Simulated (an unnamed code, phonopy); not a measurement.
## Ag (Silver): free energy at 0 K against volume, fitted and tested on a withheld row

System: Ag (Silver), 1 Ag in the cell, space group Fm-3m. From the study “Ag (Silver, Fm-3m): a volume series of phonon spectra”.

Method: DFT PBEsol, scalar-relativistic, plane waves, PAW; PAW set soft_1 (unnamed code). Settings shared by all rows: cutoff 420 eV.

The table, with one value held back:

```csv
volume (Å³/atom),free energy at 0 K (meV/atom)
16.166,?
16.416,2.69
16.666,0.41
16.916,0.96
17.166,4.05
17.5,11.75
```

Q: Choose a law, fit it, and give the withheld free energy at 0 K (volume = 16.166 Å³/atom).

**Law.** Energy against volume follows the Birch–Murnaghan form, which is a polynomial in the Eulerian strain: second order (which fixes B′ at 4), a parabola in t = (V/16.916)^(−2/3) − 1. In symbols, E = c0 + c1 t + c2 t², with free energy at 0 K in meV/atom.

**Fit.** Least squares on 5 rows gives c0 = 0.95989, c1 = -184.589 and c2 = 13331.8.

```csv
volume (Å³/atom),t,computed,fit,computed − fit
16.416,0.020204,2.69,2.672,0.018
16.666,0.0099756,0.41,0.445,-0.035
16.916,0,0.96,0.960,0.000
17.166,-0.0097328,4.05,4.019,0.031
17.5,-0.022373,11.75,11.763,-0.013
```

The slope vanishes at t = 0.006923, so the minimum lies at V = 16.916 × (1 + t)^(−3/2) = 16.74 Å³/atom. There B = V d²E/dV² = (4/9)(1 + t)² (d²E/dt²) / V = 115 GPa.

**Prediction.** At volume = 16.166 Å³/atom, t = 0.030695, so the law predicts 7.855 meV/atom. The computed value is 8.08 meV/atom, 0.225 above the prediction. The row lies beyond the fitted rows, so this is an extrapolation. The miss is 9.8 times the rms residual of the fit, 0.023.

So the prediction fails: the law follows the fitted rows but not this one.

Measured cost of this study's runs, whether or not they are used above (unnamed code, PBEsol, Ag, 1 atom, cutoff 420 eV), all on 8 threads of Arm Neoverse V1, shared host:

| run | k-mesh | q-mesh | runs | wall time |
| --- | --- | --- | --- | --- |
| SCF | 8×8×8 | – | 1 | 0.84 s |
| cell relaxation | 18×18×18 | – | 1 | 2.5 s |
| cell relaxation | 20×20×20 | – | 1 | 1.6 s |
| DFPT phonons | 20×20×20 | 4×4×4 | 6 | 93 to 96 s each |
| SCF | 20×20×20 | – | 5 | 0.74 to 0.76 s each |

[Logs are printed without paths, hosts, clocks, repeated set-up lines and the standing remarks that a program may print on its own settings, such as how far it seeks lower states.]

[Hosts, paths, dates, database ids (printed as entryN), source tags and the programs' standing remarks are cut or masked in the printed files.]

[A step with changed settings may run another functional than the one named; its input shows which.]
